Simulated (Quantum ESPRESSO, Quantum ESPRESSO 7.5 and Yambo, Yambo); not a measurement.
## HfS2 (P-3m1): G0W0 with Yambo, start to end

Wanted: ground state, empty states, screening and self-energy for HfS2 (P-3m1).

Calculated with Quantum ESPRESSO 7.5 and Yambo 5.3.0; PBE and many-body steps on it, plane waves.

**What was measured.**

- Gap 1.96 eV: fundamental indirect gap, quoted from earlier experiment; bulk crystal (quoted in “Stress-Tuned Optical Transitions in Layered 1T-MX2 (M= Hf, Zr, Sn; X= S, Se) Crystals”, 2022, arxiv:2210.12074).

Report form: the programs' logs are mostly left out.

**1. The structure**

Symmetry: P-3m1, No. 164, trigonal system. The conventional cell has a = 3.640 Å, b = 3.640 Å, c = 6.056 Å, α = 90.00°, β = 90.00°, γ = 120.00°. Hf has 6 S at 2.54 Å nearest. Nearest to S lie 3 Hf at 2.54 Å. Farther neighbours and most contacts between anions are not listed.

As a file:

```cif
data_structure
_symmetry_space_group_name_H-M 'P 1'
_symmetry_Int_Tables_number 1
_cell_length_a 3.6397
_cell_length_b 3.6397
_cell_length_c 6.0556
_cell_angle_alpha 90.000
_cell_angle_beta 90.000
_cell_angle_gamma 120.000
_cell_volume 69.47
loop_
_atom_site_label
_atom_site_type_symbol
_atom_site_fract_x
_atom_site_fract_y
_atom_site_fract_z
_atom_site_occupancy
Hf1 Hf 0.00000 0.00000 0.00000 1
S2 S 0.66667 0.33333 0.76395 1
S3 S 0.33333 0.66667 0.23605 1
```

The cell and positions are those that the Materials Project relaxed with its own functionals (PBE, PBE+U or r2SCAN), kept fixed. Spin-orbit coupling is left out unless a step names it.

**2. Ground state**

This step: Quantum ESPRESSO 7.5; DFT, PBE, plane waves, norm-conserving pseudopotentials.

The ground-state density comes first.

File pw.in:

```
&control
  calculation = 'scf'
  prefix = 'x'
  outdir = 'o'
  pseudo_dir = 'pseudo'
/
&system
  ibrav = 0
  nat = 3
  ntyp = 2
  ecutwfc = 50.0
  nbnd = 17
  force_symmorphic = .true.
/
&electrons
  conv_thr = 1e-10
  electron_maxstep = 80
  mixing_beta = 0.5
/
ATOMIC_SPECIES
  Hf 178.49 Hf.upf
  S 32.06 S.upf
CELL_PARAMETERS angstrom
  3.6396641800 0.0000000000 0.0000000000
  -1.8198320900 3.1520416411 0.0000000000
  0.0000000000 0.0000000000 6.0555624700
ATOMIC_POSITIONS crystal
  Hf 0.0000000000 0.0000000000 0.0000000000
  S 0.6666666667 0.3333333333 0.7639520500
  S 0.3333333333 0.6666666667 0.2360479500
K_POINTS automatic
  6 6 4 0 0 0
```

Command:

```
$ OMP_NUM_THREADS=1 mpirun -n 4 pw.x -nk 4 -in pw.in > pw.out
```

Wall time 4.8 s (4 MPI ranks of Arm Neoverse V2, shared host); peak memory 0.24 GiB; 19 s of CPU time.

Numbers from this step:

```yaml
total_energy: -2140.4449 eV
gap: 1.239 eV
k_of_the_valence_top: 0, 0, 0
k_of_the_conduction_bottom: 0, -0.5, -0.5
least_direct_gap: 1.999 eV
```

The gap is indirect, with the least direct gap 0.76 eV higher.

**3. Bands along the symmetry lines**

The cheap functional maps the bands first; the places of the edges decide which points the dearer methods must see.

File pw.in:

```
&control
  calculation = 'bands'
  prefix = 'x'
  outdir = 'o'
  pseudo_dir = 'pseudo'
/
&system
  ibrav = 0
  nat = 3
  ntyp = 2
  ecutwfc = 50.0
  nbnd = 18
  force_symmorphic = .true.
/
&electrons
  conv_thr = 1e-9
  electron_maxstep = 80
  diago_full_acc = .true.
  diago_thr_init = 5e-6
/
ATOMIC_SPECIES
  Hf 178.49 Hf.upf
  S 32.06 S.upf
CELL_PARAMETERS angstrom
  3.6396641800 0.0000000000 0.0000000000
  -1.8198320900 3.1520416411 0.0000000000
  0.0000000000 0.0000000000 6.0555624700
ATOMIC_POSITIONS crystal
  Hf 0.0000000000 0.0000000000 0.0000000000
  S 0.6666666667 0.3333333333 0.7639520500
  S 0.3333333333 0.6666666667 0.2360479500
K_POINTS crystal
  75
  0.00000000 0.00000000 0.00000000 1
  0.06250000 0.00000000 0.00000000 1
  0.12500000 0.00000000 0.00000000 1
  0.18750000 0.00000000 0.00000000 1
  0.25000000 0.00000000 0.00000000 1
  0.31250000 0.00000000 0.00000000 1
  0.37500000 0.00000000 0.00000000 1
  0.43750000 0.00000000 0.00000000 1
  0.50000000 0.00000000 0.00000000 1
  0.47916667 0.04166667 0.00000000 1
  0.45833333 0.08333333 0.00000000 1
  0.43750000 0.12500000 0.00000000 1
  0.41666666 0.16666666 0.00000000 1
  0.39583333 0.20833333 0.00000000 1
  0.37500000 0.25000000 0.00000000 1
  0.35416666 0.29166666 0.00000000 1
  0.33333333 0.33333333 0.00000000 1
  0.29166666 0.29166666 0.00000000 1
  0.25000000 0.25000000 0.00000000 1
  0.20833333 0.20833333 0.00000000 1
  0.16666666 0.16666666 0.00000000 1
  0.12500000 0.12500000 0.00000000 1
  0.08333333 0.08333333 0.00000000 1
  0.04166667 0.04166667 0.00000000 1
  0.00000000 0.00000000 0.00000000 1
  0.00000000 0.00000000 0.06250000 1
  0.00000000 0.00000000 0.12500000 1
  0.00000000 0.00000000 0.18750000 1
  0.00000000 0.00000000 0.25000000 1
  0.00000000 0.00000000 0.31250000 1
  0.00000000 0.00000000 0.37500000 1
  0.00000000 0.00000000 0.43750000 1
  0.00000000 0.00000000 0.50000000 1
  0.06250000 0.00000000 0.50000000 1
  0.12500000 0.00000000 0.50000000 1
  0.18750000 0.00000000 0.50000000 1
  0.25000000 0.00000000 0.50000000 1
  0.31250000 0.00000000 0.50000000 1
  0.37500000 0.00000000 0.50000000 1
  0.43750000 0.00000000 0.50000000 1
  0.50000000 0.00000000 0.50000000 1
  0.47916667 0.04166667 0.50000000 1
  0.45833333 0.08333333 0.50000000 1
  0.43750000 0.12500000 0.50000000 1
  0.41666666 0.16666666 0.50000000 1
  0.39583333 0.20833333 0.50000000 1
  0.37500000 0.25000000 0.50000000 1
  0.35416666 0.29166666 0.50000000 1
  0.33333333 0.33333333 0.50000000 1
  0.29166666 0.29166666 0.50000000 1
  0.25000000 0.25000000 0.50000000 1
  0.20833333 0.20833333 0.50000000 1
  0.16666666 0.16666666 0.50000000 1
  0.12500000 0.12500000 0.50000000 1
  0.08333333 0.08333333 0.50000000 1
  0.04166667 0.04166667 0.50000000 1
  0.00000000 0.00000000 0.50000000 1
  0.50000000 0.00000000 0.50000000 1
  0.50000000 0.00000000 0.43750000 1
  0.50000000 0.00000000 0.37500000 1
  0.50000000 0.00000000 0.31250000 1
  0.50000000 0.00000000 0.25000000 1
  0.50000000 0.00000000 0.18750000 1
  0.50000000 0.00000000 0.12500000 1
  0.50000000 0.00000000 0.06250000 1
  0.50000000 -0.00000000 0.00000000 1
  0.33333333 0.33333333 0.50000000 1
  0.33333333 0.33333333 0.43750000 1
  0.33333333 0.33333333 0.37500000 1
  0.33333333 0.33333333 0.31250000 1
  0.33333333 0.33333333 0.25000000 1
  0.33333333 0.33333333 0.18750000 1
  0.33333333 0.33333333 0.12500000 1
  0.33333333 0.33333333 0.06250000 1
  0.33333333 0.33333333 0.00000000 1
```

Wall time 5.1 s (4 MPI ranks); peak memory 0.21 GiB; 20 s of CPU time.

Numbers from this step:

```
gap                        : 1.202 eV
k of the valence top       : 0.125, 0, 0
k of the conduction bottom : 0.5, 0, 0.5
least direct gap           : 1.997 eV
```

The gap is 1.202 eV, −0.037 eV from the run before at this level.

The electronic bands at the labelled points (eV, zero at the top of the highest filled band):

```csv
point,band 9,band 10,band 11,band 12,band 13,band 14,band 15,band 16
Γ,-2.75,-0.06,-0.04,-0.04,2.04,2.04,2.73,5.53
halfway,-2.58,-2.47,-0.98,-0.37,1.72,3.29,3.57,5.48
M,-2.43,-2.38,-1.74,-1.23,1.34,4.09,4.09,6.38
halfway,-2.45,-2.23,-2.08,-1.57,2.21,3.79,3.90,5.71
K,-3.44,-2.02,-2.02,-1.62,2.64,3.76,3.76,5.74
halfway,-2.97,-2.31,-1.59,-0.48,2.30,2.84,4.04,5.00
Γ,-2.75,-0.06,-0.04,-0.04,2.04,2.04,2.73,5.53
halfway,-2.73,-0.80,-0.08,-0.08,2.03,2.03,2.89,5.74
A,-2.72,-1.59,-0.12,-0.12,2.01,2.01,2.98,5.90
halfway,-2.48,-2.17,-0.97,-0.72,1.64,3.33,3.87,5.05
L,-2.54,-2.26,-1.06,-0.90,1.20,4.07,4.13,5.87
halfway,-2.47,-2.36,-1.79,-1.17,1.98,3.83,3.91,5.61
H,-3.58,-2.01,-1.75,-1.75,2.81,3.47,3.47,6.24
halfway,-2.54,-2.00,-1.65,-0.70,2.49,2.54,4.17,5.20
A,-2.72,-1.59,-0.12,-0.12,2.01,2.01,2.98,5.90
jump to L,-2.54,-2.26,-1.06,-0.90,1.20,4.07,4.13,5.87
halfway,-2.49,-2.30,-1.29,-1.14,1.29,4.08,4.11,5.94
M,-2.43,-2.38,-1.74,-1.23,1.34,4.09,4.09,6.38
jump to H,-3.58,-2.01,-1.75,-1.75,2.81,3.47,3.47,6.24
halfway,-3.52,-1.88,-1.88,-1.81,2.73,3.61,3.61,5.98
K,-3.44,-2.02,-2.02,-1.62,2.64,3.76,3.76,5.74
```

**4. Empty states on the mesh, 6×6×4 mesh, 301 bands**

The sums over transitions need many empty states on a uniform mesh; this step solves for them.

File pw.in:

```
&control
  calculation = 'nscf'
  prefix = 'x'
  outdir = 'o'
  pseudo_dir = 'pseudo'
/
&system
  ibrav = 0
  nat = 3
  ntyp = 2
  ecutwfc = 50.0
  nbnd = 301
  force_symmorphic = .true.
/
&electrons
  conv_thr = 1e-9
  electron_maxstep = 80
  diago_full_acc = .true.
  diago_thr_init = 5e-6
/
ATOMIC_SPECIES
  Hf 178.49 Hf.upf
  S 32.06 S.upf
CELL_PARAMETERS angstrom
  3.6396641800 0.0000000000 0.0000000000
  -1.8198320900 3.1520416411 0.0000000000
  0.0000000000 0.0000000000 6.0555624700
ATOMIC_POSITIONS crystal
  Hf 0.0000000000 0.0000000000 0.0000000000
  S 0.6666666667 0.3333333333 0.7639520500
  S 0.3333333333 0.6666666667 0.2360479500
K_POINTS automatic
  6 6 4 0 0 0
```

Run time: 63 s. Hardware: 4 MPI ranks; peak memory 0.52 GiB; 4.2 min of CPU time.

This step gave:

* gap: 1.239 eV
* k of the valence top: 0, 0, 0
* k of the conduction bottom: 0, -0.5, -0.5
* least direct gap: 1.999 eV
* k points computed: 24
* lowest point of the top converged band, above the valence top: 138.2360 eV

On this mesh the gap is 1.239 eV.

**5. Conversion and set-up**

This step: Yambo 5.3.0; conversion and set-up on PBE, plane waves, norm-conserving pseudopotentials.

The states are converted to the many-body program's format and the q mesh is built.

Command:

```
$ (cd o/x.save; p2y > p2y.log; mv SAVE ../..); yambo > setup.log
```

**6. Screening and self-energy, 6×6×4 mesh, 130 bands, screening to 136.1 eV**

G0W0 replaces the xc potential by the self-energy, built once from these orbitals. Only a window of levels is corrected, while the sums run over the empty bands that the input names.

This step: G0W0 on PBE, plane waves, norm-conserving pseudopotentials.

File gw2.in:

```
HF_and_locXC
gw0
dyson
ppa
em1d
rim_cut
RandQpts= 1000000
RandGvec= 1 RL
EXXRLvcs= 50 Ry
VXCRLvcs= 200 Ry
Chimod= "HARTREE"
% BndsRnXp
 1 | 130 |
%
NGsBlkXp= 10 Ry
% LongDrXp
 1 | 1 | 1 |
%
% GbndRnge
 1 | 130 |
%
DysSolver= "n"
ExtendOut
PPAPntXp= 27.21138 eV
% QPkrange
 1 | 1 | 11 | 14 |
 12 | 12 | 11 | 14 |
 4 | 4 | 11 | 14 |
%
```

Command:

```
$ OMP_NUM_THREADS=1 mpirun -n 4 yambo -F gw2.in -J gw2 -C gw2 > gw2.log
```

Numbers from this step:

| Property | Result |
| --- | --- |
| G0W0 gap on the points computed | 2.389 eV |
| starting gap on the mesh | 1.239 eV |
| k of the valence top | 0, 0, 0 |
| k of the conduction bottom | 0, -0.5, -0.5 |
| least direct G0W0 gap on the computed points | 3.290 eV |
| Z at the valence top | 0.7814 |
| Z at the conduction bottom | 0.8005 |

The gap on the mesh goes from 1.24 eV to 2.39 eV, a correction of +1.15 eV.

Limits: finite bands, cutoff and mesh; no spin-orbit coupling. v1 is the top filled band, c1 the lowest empty one. The levels before and after the correction (eV, zero at the valence-band top of each column):

```csv
,conduction bottom,valence top
Kohn-Sham,1.24,0.00
G0W0,2.39,0.00
```

```csv
,level,energy (eV)
Kohn-Sham,Γ v2-v1,0.000
Kohn-Sham,Γ c1-c2,2.080
Kohn-Sham,(0 -0.5 -0.5) v2,-1.021
Kohn-Sham,(0 -0.5 -0.5) v1,-0.864
Kohn-Sham,(0 -0.5 -0.5) c1,1.239
Kohn-Sham,(0 -0.5 -0.5) c2,4.110
G0W0,Γ v2-v1,0.000
G0W0,Γ c1-c2,3.467
G0W0,(0 -0.5 -0.5) v2,-1.111
G0W0,(0 -0.5 -0.5) v1,-0.944
G0W0,(0 -0.5 -0.5) c1,2.389
G0W0,(0 -0.5 -0.5) c2,5.725
```

**7. Where the time went**

Times are wall times on the hardware named with each run, good to a factor of about two.

```csv
step,time,memory (GiB)
ground state,4.8 s,0.24
bands along the symmetry lines,5.1 s,0.21
empty states on the mesh,63 s,0.52
```

**8. Results**

| Quantity | Value |
| --- | --- |
| PBE gap | 1.20 eV, indirect |
| G0W0 gap on the mesh | 2.39 eV |
| G0W0 gap over the zone (rigid shift) | 2.35 eV |
| GW settings | 6×6×4 mesh, 130 bands, screening to 136.1 eV, Godby-Needs plasmon pole |
| known limits | not at the basis limit; no spin-orbit coupling |

What this shows: G0W0 moves the gap on the mesh from 1.24 eV to 2.39 eV (+1.15 eV), with Z of 0.78 and 0.80 at the edges. The mesh misses the band edges by 0.04 eV in all; a rigid shift gives 2.35 eV for the zone. Only 3 of the mesh's irreducible points were corrected, so a valley elsewhere could overtake. The dearest step here is «screening and self-energy». Against experiment, by G0W0@PBE: the gap of 2.35 eV lies +0.39 eV from the measured 1.96 eV (indirect, quoted 2022). The calculation has static nuclei and no excitons; a measured gap holds zero-point and thermal motion, which mostly lowers it. Bands and cutoff are finite, so the gap is not at the basis limit. The miss can reach some tenths of an eV and take either sign; the mesh is an error of its own. In the G0W0 run levels were corrected at 3 k points alone, so a gap called «on the mesh» is the least over those, and an edge elsewhere would be missed. The many-body steps are scalar-relativistic: spin-orbit coupling is not in them.

[Paths, hosts, dates, memory and timing lines, banners, echoed tables and standing remarks are left out of the program output.]

[Logs are printed without paths, hosts, clocks, repeated set-up lines and the standing remarks that a program may print on its own settings, such as how far it seeks lower states.]

[Runs of the session that timed out or met a known fault of the program may be left out.]

[Hosts, paths, dates, database ids (printed as entryN), source tags and the programs' standing remarks are cut or masked in the printed files.]
